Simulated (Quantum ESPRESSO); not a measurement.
# Pt: vibrational entropy S against temperature, fitted and tested on a withheld row

System: Pt, 1 Pt in the cell, space group Fm-3m. Cell as run: a = 2.805, b = 2.805, c = 2.805 Å, angles 60.0, 60.0, 60.0°, 1 atoms. From the study “Pt (Fm-3m): phonons and their coupling to the electrons”.

Method: DFT PBE, scalar-relativistic, plane waves, PseudoDojo norm-conserving pseudopotentials (Quantum ESPRESSO 7.5). Settings shared by all rows: cutoff 84 Ry, 16×16×16 k-mesh, Marzari-Vanderbilt occupations, smearing width 0.02 Ry, 4×4×4 q-mesh, acoustic sum rule “crystal”, DOS mesh 20×20×20. These are harmonic frequencies at zero temperature: anharmonic shifts and linewidths and thermal expansion are left out. Spin-orbit coupling is left out, which can matter for the heavy elements here.

Harmonic thermodynamic functions per atom, summed over the density of states scaled to three modes an atom; melting is ignored.

Computed values, one withheld:

```tsv
temperature (K)	vibrational entropy S (J/mol-atom/K)
0	0.00
50	6.32
100	17.51
200	32.77
300	42.48
400	49.50
500	?
600	59.51
700	63.34
800	66.65
900	69.58
1000	72.20
```

**Question.** Choose a law, fit it, and give the withheld vibrational entropy S (temperature = 500 K).

**Law.** At high temperature the harmonic entropy is S = 3R [ln(T/θ₀) + 1] + b/T², with kθ₀ the geometric mean of ħω, so S − 3R ln T is a straight line in 1/T² (3R = 24.943 J/(mol K), T in K). Only rows from 300 K up are used. In symbols, S − 3R ln T = c0 + c1 (10⁴/T²), with vibrational entropy S in J/mol-atom/K.

**Fit.** Least squares on 7 rows: the means are 0.0371096 for 10⁴/T² and -100.02 for S − 3R ln T; the sums about the means are Sxx = 0.00829651 and Sxy = 0.0253374. So c1 = Sxy/Sxx = 3.054 and c0 = -100.02 − c1 × 0.0371096 = -100.134.

```tsv
temperature (K)	10⁴/T²	S − 3R ln T	computed	fit	computed − fit
300	0.11111	-99.7917	42.48	42.477	0.003
400	0.0625	-99.9475	49.50	49.504	-0.004
600	0.027778	-100.0512	59.51	59.512	-0.002
700	0.020408	-100.0662	63.34	63.335	0.005
800	0.015625	-100.0869	66.65	66.651	-0.001
900	0.012346	-100.0949	69.58	69.579	0.001
1000	0.01	-100.1029	72.20	72.199	0.001
```

The intercept is 3R (1 − ln θ₀), so θ₀ = exp(1 − c0/3R) = 151 K, or 105 cm⁻¹.

**Prediction.** At temperature = 500 K, 10⁴/T² = 0.04, the fit gives S − 3R ln T = -100.0118, so the law predicts 55.002 J/mol-atom/K. The computed value is 55.00 J/mol-atom/K, within one unit of its last digit of the prediction. The row lies between fitted rows, so this is an interpolation.

Measured cost of this study's runs, whether or not they are used above (PBE, Pt, 1 atom, k-mesh 16×16×16, cutoff 84 Ry, q-mesh 4×4×4), on shared hosts:

| program | run | hardware | wall time |
| --- | --- | --- | --- |
| Quantum ESPRESSO's ph.x | phonons by linear response | 8 MPI ranks of Arm Neoverse V2 | 33 min |
| Quantum ESPRESSO's matdyn.x | phonon density of states, Eliashberg function | 1 thread of Arm Neoverse V2 | 24 s |

Each time is that of one step. Some steps read the files of earlier runs, which need not all be listed here.

[Host names and launcher messages were left out of these logs when they were recorded.]

[Logs are printed without paths, hosts, clocks, repeated set-up lines and the standing remarks that a program may print on its own settings, such as how far it seeks lower states.]

[Hosts, paths, dates, database ids (printed as entryN), source tags and the programs' standing remarks are cut or masked in the printed files.]
